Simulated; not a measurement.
## The self-interstitial Al_i (6-fold void) in AlGaN2 (P3m1) at charge +1

Aim: the structure, spin and electronic states of Al_i (6-fold void) in AlGaN2 (P3m1) with charge +1. The model is a cell of 72 host atoms with 1 Al put in.

Program: an electronic-structure code. Level of theory: plane-wave PAW DFT, PBEsol; relaxation and single points of a defect supercell at fixed charge in a uniform background. Results are calculated unless marked as measured.

**1. The starting structure**

The cell holds 73 atoms: 19 Al, 18 Ga and 36 N. Its edges and angles: a = 9.440 Å, b = 9.440 Å, c = 10.193 Å, α = 90.0°, β = 90.0°, γ = 120.0°. It derives from AlGaN2 (space group P3m1). Nearest the centre at fractional (0.111, 0.222, 0.152): Al73 at 0.00 Å, N51 at 2.06 Å, N3 at 2.06 Å, N11 at 2.06 Å, Ga50 at 2.07 Å, Ga2 at 2.07 Å, Ga10 at 2.07 Å, Al5 at 2.39 Å. The cell carries charge +1.

Structure file:

```xyz
73
Lattice="9.4401 0.0000 0.0000 -4.7200 8.1753 0.0000 0.0000 0.0000 10.1926" Properties=species:S:1:pos:R:3 pbc="T T T"
Al    0.0000    0.0000    5.0939
Ga    1.5733    0.9084    2.5339
N     1.5733    0.9084    0.5736
N     0.0000    0.0000    3.1959
Al    0.0000    0.0000   10.1902
Ga    1.5733    0.9084    7.6302
N     1.5733    0.9084    5.6700
N     0.0000    0.0000    8.2923
Al   -1.5733    2.7251    5.0939
Ga    0.0000    3.6335    2.5339
N     0.0000    3.6335    0.5736
N    -1.5733    2.7251    3.1959
Al   -1.5733    2.7251   10.1902
Ga    0.0000    3.6335    7.6302
N     0.0000    3.6335    5.6700
N    -1.5733    2.7251    8.2923
Al   -3.1467    5.4502    5.0939
Ga   -1.5733    6.3586    2.5339
N    -1.5733    6.3586    0.5736
N    -3.1467    5.4502    3.1959
Al   -3.1467    5.4502   10.1902
Ga   -1.5733    6.3586    7.6302
N    -1.5733    6.3586    5.6700
N    -3.1467    5.4502    8.2923
Al    3.1467    0.0000    5.0939
Ga    4.7200    0.9084    2.5339
N     4.7200    0.9084    0.5736
N     3.1467    0.0000    3.1959
Al    3.1467    0.0000   10.1902
Ga    4.7200    0.9084    7.6302
N     4.7200    0.9084    5.6700
N     3.1467    0.0000    8.2923
Al    1.5733    2.7251    5.0939
Ga    3.1467    3.6335    2.5339
N     3.1467    3.6335    0.5736
N     1.5733    2.7251    3.1959
Al    1.5733    2.7251   10.1902
Ga    3.1467    3.6335    7.6302
N     3.1467    3.6335    5.6700
N     1.5733    2.7251    8.2923
Al    0.0000    5.4502    5.0939
Ga    1.5733    6.3586    2.5339
N     1.5733    6.3586    0.5736
N     0.0000    5.4502    3.1959
Al    0.0000    5.4502   10.1902
Ga    1.5733    6.3586    7.6302
N     1.5733    6.3586    5.6700
N     0.0000    5.4502    8.2923
Al    6.2934    0.0000    5.0939
Ga    7.8667    0.9084    2.5339
N     7.8667    0.9084    0.5736
N     6.2934    0.0000    3.1959
Al    6.2934    0.0000   10.1902
Ga    7.8667    0.9084    7.6302
N     7.8667    0.9084    5.6700
N     6.2934    0.0000    8.2923
Al    4.7200    2.7251    5.0939
Ga    6.2934    3.6335    2.5339
N     6.2934    3.6335    0.5736
N     4.7200    2.7251    3.1959
Al    4.7200    2.7251   10.1902
Ga    6.2934    3.6335    7.6302
N     6.2934    3.6335    5.6700
N     4.7200    2.7251    8.2923
Al    3.1467    5.4502    5.0939
Ga    4.7200    6.3586    2.5339
N     4.7200    6.3586    0.5736
N     3.1467    5.4502    3.1959
Al    3.1467    5.4502   10.1902
Ga    4.7200    6.3586    7.6302
N     4.7200    6.3586    5.6700
N     3.1467    5.4502    8.2923
Al    0.0000    1.8167    1.5518
```

The host's dielectric constants go in as inputs: (5.11, 5.11, 5.28) for the electrons alone, (9.11, 9.11, 10.27) with the ions, from a response run on this crystal (DFPT, PBEsol) at that run's own cell.

The cell's shortest repeat is 9.4 Å.

**2. Geometry, PBEsol**

Each atom starts 0.05 Å or so off its site in a random direction: a symmetric start keeps its symmetry, and would miss off-centre moves and Jahn–Teller distortions. Forces are taken at one point at (¼, ¼, ¼). The cell holds 1 electron fewer than the neutral one, with a uniform background that keeps it neutral on the whole.

Input file qp1.relax/input.yaml:

```yaml
crystal:
  lattice:
    - [3.14668549, 0.0, 0.0]
    - [-1.57334275, 2.72510957, 0.0]
    - [0.0, 0.0, 5.09631801]
  atoms:
    - { symbol: Al, position: [0.0, 0.0, 0.99952902] }
    - { symbol: Ga, position: [0.66666667, 0.33333333, 0.4972043] }
    - { symbol: "N", position: [0.66666667, 0.33333333, 0.11255905] }
    - { symbol: "N", position: [0.0, 0.0, 0.62710764] }
  supercell: [3, 3, 2]
  defects:
    - { interstitial: { symbol: Al, position: [0.111111, 0.222222, 0.152244] } }
total_charge: 1
basis:
  ecutwfc: 420
  xc_grid: 2
hamiltonian:
  xc: pbesol
kpoints:
  mp_grid: { grid: [1, 1, 1], shift: [0.25, 0.25, 0.25] }
scf:
  occupations: { method: fixed }
  max_iter: 60
output:
  forces: true
  charged_corrections: { epsilon: [5.11, 5.11, 5.28], static_epsilon: [9.11, 9.11, 10.27] }
relax:
  f_tol: 0.02
  max_steps: 80
  random_displacement: { amplitude: 0.05, seed: 88 }
checkpoint:
  write: "../qp1.relax.run"
  compress: false
  write_wavefunctions: true
  write_every: 100000
```

On the command line:

```bash
dft run input.yaml --threads 4 --pin off --max-ram 7536MiB --backend cpu --events-out ev --progress --plain --runs-dir out
```

Numbers of over 12 decimals in the logs are rounded to 6 here.

Log:

```text
[... repeated set-up lines and file paths are left out, and long positions are rounded to six places ...]
Engine: dft, aarch64-unknown-linux-gnu
Pseudopotentials: kind: paw
Pseudopotential: Al, paw, valence charge 3, recommended cutoff 420 eV (normal), Al.paw
Pseudopotential: Ga, paw, valence charge 13, recommended cutoff 420 eV (normal), Ga.paw
Pseudopotential: N, paw, valence charge 5, recommended cutoff 420 eV (normal), N.paw
Functional definition: PBEsol
  exchange = pbesol_x
  correlation = pbesol_c
Crystal: 73 atoms, lattice volume = 786.622 Å³
Basis set: ecut = 420 eV, 15335 PW (Γ), exchange–correlation on 128×128×144 points (8 copies of the dense FFT grid, shifted against one another)
Bands: 308, of which v1, the nominal top of the filled ones, is band 235 counted from 1 (234 counted from 0)
Symmetry: 1 space group operations
k-points: 1
Non-local potential: Al, projectors of the file, l = 0: 2, l = 1: 2, l = 2: 1
Non-local potential: Ga, projectors of the file, l = 0: 2, l = 1: 2, l = 2: 3, l = 3: 1
Non-local potential: N, projectors of the file, l = 0: 2, l = 1: 2, l = 2: 1
PAW form: soft (Blöchl's): semilocal exchange-correlation on the pseudo side does not see the compensation charge
PAW frozen core: Al, regenerated for the run's functional, and the local potential with it (the file was generated under x = pbe(κ = 0.804, μ = 0.219515), c = pbe(β = 0.066725))
PAW frozen core: Ga, regenerated for the run's functional, and the local potential with it (the file was generated under x = pbe(κ = 0.804, μ = 0.219515), c = pbe(β = 0.066725))
PAW frozen core: N, regenerated for the run's functional, and the local potential with it (the file was generated under x = pbe(κ = 0.804, μ = 0.219515), c = pbe(β = 0.066725))
PAW one-centre angular grid: Al, 110 points (default); XC on 64 Gauss nodes
PAW one-centre angular grid: Ga, 590 points (default); XC on 64 Gauss nodes
PAW one-centre angular grid: N, 110 points (default); XC on 64 Gauss nodes
Initial density: superposition of atomic densities (neutral atoms scaled as one to the charged cell's electrons: chi_scale 0, normalization atom), corrected by the library's trained network
Initial wavefunctions: pseudopotential atomic-orbital guess
Functional: x = pbesol(κ = 0.804, μ = 0.123457), c = pbesol(β = 0.046)
SCF iter   1: F=—  HF=-91041.076474 eV  |F-HF|=—  |Δ(HF+E_count)|=         —  Δρ=1.35e-2  dr2=1.92e0  ethr=1.77e-3  ⟨swp⟩=5.0  Hψ=1021  notcnv=0  defer=71
preconditioner: auto → Resta (q_TF=auto, 2.504 Å⁻¹)  ε∞=4.4  [insulator: Δε(μ)=1.231 eV  Ē_g=15.636 eV  n_scr=212 (ndim 8)  ℏωp=28.7 eV  f_vac=0.000  ε∞_Penn≈4.4]
SCF iter   2: F=—  HF=-91040.576612 eV  |F-HF|=—  |Δ(HF+E_count)|=   5.00e-1  Δρ=4.11e-3  dr2=1.51e-1  ethr=4.08e-4  ⟨swp⟩=2.0  Hψ=406  notcnv=0  defer=71
SCF iter   3: F=—  HF=-91040.526263 eV  |F-HF|=—  |Δ(HF+E_count)|=   5.03e-2  Δρ=2.01e-3  dr2=4.54e-2  ethr=3.22e-5  ⟨swp⟩=2.0  Hψ=474  notcnv=0  defer=71
SCF iter   4: F=—  HF=-91040.513071 eV  |F-HF|=—  |Δ(HF+E_count)|=   1.32e-2  Δρ=8.02e-4  dr2=5.95e-3  ethr=9.66e-6  ⟨swp⟩=3.0  Hψ=478  notcnv=0  defer=71
SCF iter   5: F=—  HF=-91040.511819 eV  |F-HF|=—  |Δ(HF+E_count)|=   1.25e-3  Δρ=3.15e-4  dr2=9.97e-4  ethr=1.27e-6  ⟨swp⟩=2.0  Hψ=543  notcnv=0  defer=71
SCF iter   6: F=—  HF=-91040.511608 eV  |F-HF|=—  |Δ(HF+E_count)|=   2.11e-4  Δρ=1.59e-4  dr2=2.81e-4  ethr=2.12e-7  ⟨swp⟩=2.0  Hψ=474  notcnv=0  defer=71
SCF iter   7: F=—  HF=-91040.511539 eV  |F-HF|=—  |Δ(HF+E_count)|=   6.85e-5  Δρ=4.53e-5  dr2=2.08e-5  ethr=5.98e-8  ⟨swp⟩=2.0  Hψ=472  notcnv=0  defer=71
SCF iter   8: F=-91040.511538 eV  HF=-91040.511540 eV  |F-HF|=1.39e-6  |Δ(HF+E_count)|=   4.63e-7  Δρ=2.29e-5  dr2=4.22e-6  ethr=2.13e-9  ⟨swp⟩=4.0  Hψ=783  notcnv=0
SCF 1 converged in 8 iterations: F = -91040.511538 eV  dr2 = 4.22e-6
  greatest PAW one-centre occupation: 0.996 electrons in one spin orbital (limit 2), on the Ga atom at site 9 (counted from 0), in its partial waves of l = 2
relax step   1: F+E_penalty+E_count = -91040.51153815 eV  Δ(F+E_penalty+E_count) = +0.000e0 eV  max|allowed force component| = 7.047e0 eV/Å  Δτ_max = 0.0000 Å  (8 SCF iters, dr2 threshold 1.00e-5 eV, accepted)
[... the SCF cycles and remarks between the steps are left out from here to the last step ...]
relax step   2: F+E_penalty+E_count = -91045.40223490 eV  Δ(F+E_penalty+E_count) = -4.891e0 eV  max|allowed force component| = 2.616e0 eV/Å  Δτ_max = 0.1432 Å  (7 SCF iters, dr2 threshold 1.00e-4 eV, accepted)
relax step   3: F+E_penalty+E_count = -91047.38321985 eV  Δ(F+E_penalty+E_count) = -1.981e0 eV  max|allowed force component| = 2.025e0 eV/Å  Δτ_max = 0.2000 Å  (7 SCF iters, dr2 threshold 1.00e-4 eV, accepted)
relax step   4: F+E_penalty+E_count = -91047.40172207 eV  Δ(F+E_penalty+E_count) = -1.850e-2 eV  max|allowed force component| = 1.125e0 eV/Å  Δτ_max = 0.1927 Å  (7 SCF iters, dr2 threshold 1.00e-4 eV, accepted)
relax step   5: F+E_penalty+E_count = -91047.73764823 eV  Δ(F+E_penalty+E_count) = -3.359e-1 eV  max|allowed force component| = 3.380e-1 eV/Å  Δτ_max = 0.0669 Å  (6 SCF iters, dr2 threshold 1.00e-4 eV, accepted)
relax step   6: F+E_penalty+E_count = -91047.75707619 eV  Δ(F+E_penalty+E_count) = -1.943e-2 eV  max|allowed force component| = 2.532e-1 eV/Å  Δτ_max = 0.0197 Å  (6 SCF iters, dr2 threshold 1.03e-5 eV, accepted)
relax step   7: F+E_penalty+E_count = -91047.76847788 eV  Δ(F+E_penalty+E_count) = -1.140e-2 eV  max|allowed force component| = 6.993e-1 eV/Å  Δτ_max = 0.2000 Å  (7 SCF iters, dr2 threshold 5.79e-6 eV, accepted)
relax step   8: F+E_penalty+E_count = -91047.83512241 eV  Δ(F+E_penalty+E_count) = -6.664e-2 eV  max|allowed force component| = 1.848e-1 eV/Å  Δτ_max = 0.0905 Å  (6 SCF iters, dr2 threshold 1.00e-4 eV, accepted)
relax step   9: F+E_penalty+E_count = -91047.86263863 eV  Δ(F+E_penalty+E_count) = -2.752e-2 eV  max|allowed force component| = 2.013e-1 eV/Å  Δτ_max = 0.0988 Å  (7 SCF iters, dr2 threshold 2.39e-6 eV, accepted)
relax step  10: F+E_penalty+E_count = -91047.86957290 eV  Δ(F+E_penalty+E_count) = -6.934e-3 eV  max|allowed force component| = 8.444e-2 eV/Å  Δτ_max = 0.0182 Å  (6 SCF iters, dr2 threshold 2.83e-6 eV, accepted)
relax step  11: F+E_penalty+E_count = -91047.87185950 eV  Δ(F+E_penalty+E_count) = -2.287e-3 eV  max|allowed force component| = 2.495e-2 eV/Å  Δτ_max = 0.0123 Å  (5 SCF iters, dr2 threshold 1.25e-6 eV, accepted)
SCF iter   1: F=—  HF=-91047.871595 eV  |F-HF|=—  |Δ(HF+E_count)|=         —  Δρ=2.78e-4  dr2=4.18e-4  ethr=5.70e-7  ⟨swp⟩=4.0  Hψ=617  notcnv=0  defer=71
SCF iter   2: F=—  HF=-91047.871490 eV  |F-HF|=—  |Δ(HF+E_count)|=   1.05e-4  Δρ=1.25e-4  dr2=7.14e-5  ethr=8.90e-8  ⟨swp⟩=3.0  Hψ=534  notcnv=0  defer=68
SCF iter   3: F=—  HF=-91047.872074 eV  |F-HF|=—  |Δ(HF+E_count)|=   5.84e-4  Δρ=4.04e-5  dr2=1.04e-5  ethr=1.52e-8  ⟨swp⟩=2.0  Hψ=465  notcnv=0  defer=68
SCF iter   4: F=—  HF=-91047.872073 eV  |F-HF|=—  |Δ(HF+E_count)|=   1.42e-6  Δρ=1.02e-5  dr2=1.09e-6  ethr=2.21e-9  ⟨swp⟩=2.0  Hψ=473  notcnv=0  defer=68
SCF iter   5: F=—  HF=-91047.872073 eV  |F-HF|=—  |Δ(HF+E_count)|=   4.19e-8  Δρ=5.29e-6  dr2=2.30e-7  ethr=2.32e-10  ⟨swp⟩=2.0  Hψ=470  notcnv=0  defer=68
SCF iter   6: F=-91047.872072 eV  HF=-91047.872072 eV  |F-HF|=3.64e-10  |Δ(HF+E_count)|=   8.22e-8  Δρ=1.15e-6  dr2=1.02e-8  ethr=2.13e-11  ⟨swp⟩=4.0  Hψ=929  notcnv=0
SCF 12 converged in 6 iterations: F = -91047.872072 eV  dr2 = 1.02e-8
relax step  12: F+E_penalty+E_count = -91047.87207249 eV  Δ(F+E_penalty+E_count) = -2.130e-4 eV  max|allowed force component| = 1.288e-2 eV/Å  Δτ_max = 0.0034 Å  (6 SCF iters, accepted)
NSCF: frozen V_eff on 1 k-points
the band table was solved once a step of the walk had ended and its energy, with any forces and stress, was formed, with the checks that follow a solve (1369 applications of the Hamiltonian). They found nothing against the state; [...]
SCF converged after 6 iterations
Free energy (F): -91047.872072 eV
Harris-Foulkes:  -91047.872072 eV  (|F-HF|=3.64e-10)
Internal energy: -91047.872072 eV  (E = F + TS)
E sigma→0 (E₀):  -91047.872072 eV
Fermi energy:    10.944620 eV
--- Per-component energies (eV) ---
  E_band       = 79.732904
  E_kinetic    = 7330.509733
  E_local      = -46012.327084  (includes V_loc(G=0)·N_el)
  E_nonlocal   = 9572.415453
  E_hartree    = 20923.491721
  E_xc         = -4151.617369
  E_vxc        = -4374.660917  (∫ρ·V_xc dr)
  E_paw        = -48217.545572  (= ΣΔE_a)
  E_vpaw       = -8283.191630  (= ΣTr[D̂ρ^β])
  E_aug_tail   = 0.002012  (compensation charges beyond the density's cutoff)
  E_ewald      = -30509.709767
  E_core_change = 16.908800  (= ΣΔE_core)
  E_smearing   = -0.000000  (= −TS)
  E_closure    = -0.000000  (closes the sum)
  E_deformation_potential = 17.933174  (in the stress; not in F)
  Σ components = -91047.872072   (vs F -91047.872072, Δ=0.00e0)
--- Forces (eV/Å), atoms counted from 1 ---
  atom   1  Al    -0.00056733     0.00382909    -0.00246855
  atom   2  Ga    -0.00394919     0.00095965     0.00876009
  atom   3  N      0.00029295    -0.00217472     0.00503204
  [... 1 atom left out ...]
  atom   5  Al    -0.00104415    -0.00108597     0.00320847
  [... 4 atoms left out ...]
  atom  10  Ga    -0.00160963     0.00094338     0.00951191
  atom  11  N      0.00301733    -0.00105779     0.00664163
  [... 1 atom left out ...]
  atom  13  Al    -0.00672004    -0.00108635    -0.00078183
  [... 23 atoms left out ...]
  atom  37  Al     0.00650894    -0.00059159    -0.00168625
  [... 12 atoms left out ...]
  atom  50  Ga     0.01021962     0.00286888     0.00962859
  atom  51  N     -0.00139405    -0.00137788     0.00278327
  [... 21 atoms left out ...]
  atom  73  Al     0.00340308     0.00091010    -0.00031475
  max |Σ_I F_I| component: 3.97e-5 eV/Å
--- Charged-cell corrections in eV (Makov–Payne, q = +1.000 e, ε = [9.110, 9.110, 10.270]) ---
  F (periodic)     = -91047.872072  (uncorrected; the corrections below are reported, never added to it)
  E_corr1          = +0.234677  (monopole, q²α_M/2ε̄L, of the cell on which ε is isotropic)
  F Makov-Payne    = -91047.637395  (F + E_corr1; no measured alignment; for a localised charge, not one spread in a band: unchecked)
  no potential alignment in this run, which stands beside a crystal: run the host's input off dft write-host-input, and read the two finished runs by dft place-levels (neither reads a slab, a wire or a sheet, whose cell leaves a vacuum)
--- Band table (eV) ---
  k-point 0: bands = ["-6.9500", "-6.6826", "-6.6269", "-6.5587", [... 300 left out ...] "17.8151", "17.8814", "17.9049", "17.9714"]
--- Relaxed structure (12 steps of the walk, 12 accepted, 0 SCFs on fresh bases) ---
  F+E_penalty+E_count = -91047.87207249 eV   max|allowed force component| = 1.288e-2 eV/Å
  atoms:
    - { symbol: Al, position: [-0.001059, -0.002638, 0.502916] }
    - { symbol: Ga, position: [0.228002, 0.111642, 0.268881] }
    - { symbol: N, position: [0.220652, 0.122324, 0.053964] }
    [... 1 atom left out ...]
    - { symbol: Al, position: [-0.006601, -0.013538, 0.989426] }
    [... 4 atoms left out ...]
    - { symbol: Ga, position: [0.211677, 0.426324, 0.290692] }
    - { symbol: N, position: [0.217718, 0.433914, 0.005835] }
    [... 1 atom left out ...]
    - { symbol: Al, position: [-0.011250, 0.345440, 0.972085] }
    [... 23 atoms left out ...]
    - { symbol: Al, position: [0.357840, 0.345899, 0.971578] }
    [... 12 atoms left out ...]
    - { symbol: Ga, position: [0.883327, 0.111529, 0.268017] }
    - { symbol: N, position: [0.902561, 0.121907, 0.053317] }
    [... 21 atoms left out ...]
    - { symbol: Al, position: [0.126822, 0.252380, 0.115723] }
```

Elapsed: 2.3 min, on 4 threads of Arm Neoverse V1, shared host; peak memory 1.6 GiB; 8.8 min of CPU time.

Step by step:

| step | energy less that of the first step (eV) | largest force component (eV/Å) |
| --- | --- | --- |
| 1 | 0.0000 | 7.0472 |
| 2 | -4.8907 | 2.6156 |
| 3 | -6.8717 | 2.0253 |
| 4 | -6.8902 | 1.1253 |
| 5 | -7.2261 | 0.3380 |
| 6 | -7.2455 | 0.2532 |
| 7 | -7.2569 | 0.6993 |
| 8 | -7.3236 | 0.1848 |
| 9 | -7.3511 | 0.2013 |
| 10 | -7.3580 | 0.0844 |
| 11 | -7.3603 | 0.0249 |
| 12 | -7.3605 | 0.0129 |

The atoms that moved most (Å, from the sites as typed, ahead of the random displacement, the mean shift of all atoms taken out):

| atom | dx | dy | dz | length |
| --- | --- | --- | --- | --- |
| N11 | 0.006 | -0.083 | -0.510 | 0.517 |
| Ga10 | -0.015 | -0.145 | 0.433 | 0.457 |
| Al73 | 0.005 | 0.250 | -0.368 | 0.445 |
| Al37 | 0.171 | 0.106 | -0.283 | 0.348 |
| Al13 | -0.164 | 0.102 | -0.278 | 0.339 |
| N12 | -0.199 | -0.044 | 0.248 | 0.321 |
| N36 | 0.178 | -0.032 | 0.240 | 0.301 |
| Ga2 | 0.051 | 0.008 | 0.211 | 0.217 |

The largest force component ends at 0.0129 eV/Å, within the tolerance of 0.02 eV/Å. The energy fell by 7.36 eV, counted from the randomly displaced start.

Neighbours of Al73 at the end:

| atom | distance (Å) |
| --- | --- |
| N11 | 1.859 |
| N3 | 1.943 |
| N51 | 1.948 |
| Ga10 | 2.281 |
| Al13 | 2.400 |
| Al37 | 2.402 |
| Al5 | 2.527 |
| Ga2 | 2.527 |
| Ga50 | 2.531 |

[end of part 1 of 2]

[Logs are printed without paths, hosts, clocks, repeated set-up lines and the standing remarks that a program may print on its own settings, such as how far it seeks lower states.]

[Hosts, paths, dates, database ids (printed as entryN), source tags and the programs' standing remarks are cut or masked in the printed files.]

[A defect's name tells the site on which it was built; relaxed atoms can leave that site.]

[For some hosts the program warned that the k-mesh of the response run may be too coarse for force constants and the static dielectric constant; such warnings are not shown here.]
